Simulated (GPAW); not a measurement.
# CsPbCl3: what the settings do to the optical spectrum, part 2 of 2

Aim: to see which settings the spectrum of CsPbCl3 depends on, and what each costs.

GPAW 26.7.0; DFT, PBE, plane-wave PAW (GPAW data sets), scalar-relativistic, RPA, optical limit.

So far. Step 7 (Scissors of 1.6 eV): ε∞ goes from 3.93 to 3.27 and the main peak goes from 3.62 to 5.22 eV, at about the same cost with the bands' step included (this step alone took 72 s, against 74 s).

**8. Scissors of 2 eV**

The input, df.py:

```python
from gpaw.response.df import DielectricFunction

df = DielectricFunction('full.gpw', frequencies={'type': 'nonlinear', 'domega0': 0.03, 'omega2': 8},
                        ecut=50,
                        eta=0.15,
                        nbands=145,
                        eshift=2.0,
                        txt='df.txt')
for direction in ['x']:
    df.get_dielectric_function(xc='RPA', direction=direction, filename=f'df_{direction}.csv')
```

On the command line:

```sh
$ OMP_NUM_THREADS=1 python df.py
```

Numbers of over 12 decimals in the logs are rounded to 6 here.

What it wrote:

```text
Using integrator: PointIntegrator
NonLinearFrequencyDescriptor(from 0.000 to 63.145 eV, 494 points)
Nonperiodic BCs:  [False False False]
Using integrator: PointIntegrator
NonLinearFrequencyDescriptor(from 0.000 to 63.145 eV, 494 points)
Nonperiodic BCs:  [False False False]

Calculating chi0 body with:
    Ground state adapter containing:
    Number of spins: 1
    Number of kpoints: 216
    Number of irreducible kpoints: 20
    Number of completely occupied states: 22
    Number of partially occupied states: 22

    Linear response parametrization:
    q_c: [0.0, 0.0, 0.0]
[...]
Calculating chi0 optical extensions with:
    Ground state adapter containing:
    Number of spins: 1
    Number of kpoints: 216
    Number of irreducible kpoints: 20
    Number of completely occupied states: 22
    Number of partially occupied states: 22

    Linear response parametrization:
    Number of frequency points: 494
    Planewave cutoff: 50.0
    Number of bands: 145
    Number of planewaves: 147
    Broadening (eta): 0.15
Integrating chi0 head and wings.

Symmetries of q_c:
    Direct symmetries (Uq -> q): 48
    Indirect symmetries (TUq -> q): 0
In total 48 allowed symmetries.

20 groups of equivalent kpoints. 90.740741% reduction.

Integral kind: spectral function wings
```

Wall time 72 s (1 thread of Arm Neoverse V1, shared host); peak memory 0.79 GiB.

This step gave:

```
electronic dielectric constant ε∞, mean over x, y and z (by symmetry where fewer were run) : 3.154
main peak of Im epsilon, first axis                                                        : 5.624 eV
```

The Im ε has structure finer than the step of the table below, so its rows give means over 0.25 eV, whole bins alone (the curve runs from 0 to 14.0 eV). Peaks (eV: height): base run 2.432: 1.97, 3.018: 3.20, 3.636: 3.74, 4.425: 3.18, 8.026: 2.14, 11.177: 1.91; scissors of 2 eV 4.425: 1.95, 5.029: 3.23, 5.615: 3.74, 6.441: 3.21, 10.026: 2.16, 13.254: 1.93.

The runs together. The Im ε by photon energy; means over each step:

```
photon energy (eV)  base run  scissors of 2 eV
              0.25    0.0127           0.00314
              0.50    0.0266           0.00635
              0.75    0.0436           0.00971
              1.00    0.0671            0.0133
              1.25     0.106            0.0173
              1.50     0.197            0.0218
              1.75     0.537            0.0271
              2.00     0.663            0.0334
              2.25      1.02            0.0412
              2.50      1.67            0.0512
              2.75      1.34            0.0653
              3.00      2.80            0.0863
              3.25      2.29             0.123
              3.50      2.88             0.214
              3.75      3.18             0.551
              4.00      2.16             0.679
              4.25      2.95              1.04
              4.50      2.95              1.68
              4.75      2.65              1.36
              5.00      2.78              2.82
              5.25      2.72              2.31
              5.50      2.68              2.89
              5.75      2.81              3.22
              6.00      2.29              2.18
              6.25      2.01              2.98
              6.50      1.93              2.98
              6.75      1.97              2.67
              7.00      1.98              2.80
              7.25      1.71              2.73
              7.50      1.40              2.70
              7.75      1.70              2.82
              8.00      2.10              2.31
              8.25      2.01              2.02
              8.50      1.96              1.94
              8.75      1.78              1.98
              9.00      1.64              1.99
              9.25      1.35              1.72
              9.50      1.18              1.42
              9.75      1.06              1.71
             10.00      1.05              2.11
             10.25      1.05              2.02
             10.50      1.21              1.97
             10.75      1.31              1.80
             11.00      1.60              1.65
             11.25      1.84              1.37
             11.50      1.44              1.20
             11.75      1.23              1.07
             12.00      1.22              1.06
             12.25      1.21              1.06
             12.50      1.18              1.21
             12.75      1.25              1.33
             13.00      1.33              1.62
             13.25      1.40              1.86
             13.50      1.42              1.47
             13.75      1.28              1.25
```

ε∞ goes from 3.93 to 3.15 and the main peak goes from 3.62 to 5.62 eV, at about the same cost with the bands' step included (this step alone took 72 s, against 74 s).

**9. Cost and result**

Times include the step that made the bands; memory is that of the last step alone.

Times are for 1 thread of Arm Neoverse V1, shared host. The runs compared:

```
no.                       run  electronic dielectric constant ε∞, mean over x, y and z (by symmetry where fewer were run)  main peak of Im epsilon, first axis (eV)    time  memory (GiB)
  1  dielectric function, RPA                                                                                       3.931                                     3.621  16 min          0.79
  2        scissors of 0.4 eV                                                                                       3.720                                     4.023  16 min          0.79
  3        scissors of 0.8 eV                                                                                       3.545                                     4.424  16 min          0.79
  4        scissors of 1.2 eV                                                                                       3.395                                     4.822  16 min          0.79
  5        scissors of 1.6 eV                                                                                       3.267                                     5.225  16 min          0.79
  6          scissors of 2 eV                                                                                       3.154                                     5.624  16 min          0.79
```

**10. Outcome**

```
electronic dielectric constant ε∞, mean over x, y and z (by symmetry where fewer were run) (RPA) : 3.93
main peak of Im epsilon, first axis                                                              : 3.62 eV
```

ε∞ moves most in “scissors of 2 eV” (-20 %), “scissors of 1.6 eV” (-17 %) and “scissors of 1.2 eV” (-14 %). On the mesh the gap is 1.87 eV and the least direct gap 1.87 eV. Across the runs of step 9 the electronic dielectric constant ε∞, mean over x, y and z (by symmetry where fewer were run) runs from 3.15 (scissors of 2 eV) to 3.93 (dielectric function, RPA). Excitons and phonon-assisted transitions are missing; PBE gaps are as a rule too small, which pulls the onset down and ε∞ up, while the missing spin-orbit coupling works the other way with such heavy atoms. Spin-orbit coupling is left out although heavy atoms are present. The sum runs over mesh points, so small or evenly spaced maxima can still be ripples of the mesh.

[Machine, clock and banner lines and Python warnings are left out of the logs.]

[Logs are printed without paths, hosts, clocks, repeated set-up lines and the standing remarks that a program may print on its own settings, such as how far it seeks lower states.]

[Hosts, paths, dates, database ids (printed as entryN), source tags and the programs' standing remarks are cut or masked in the printed files.]
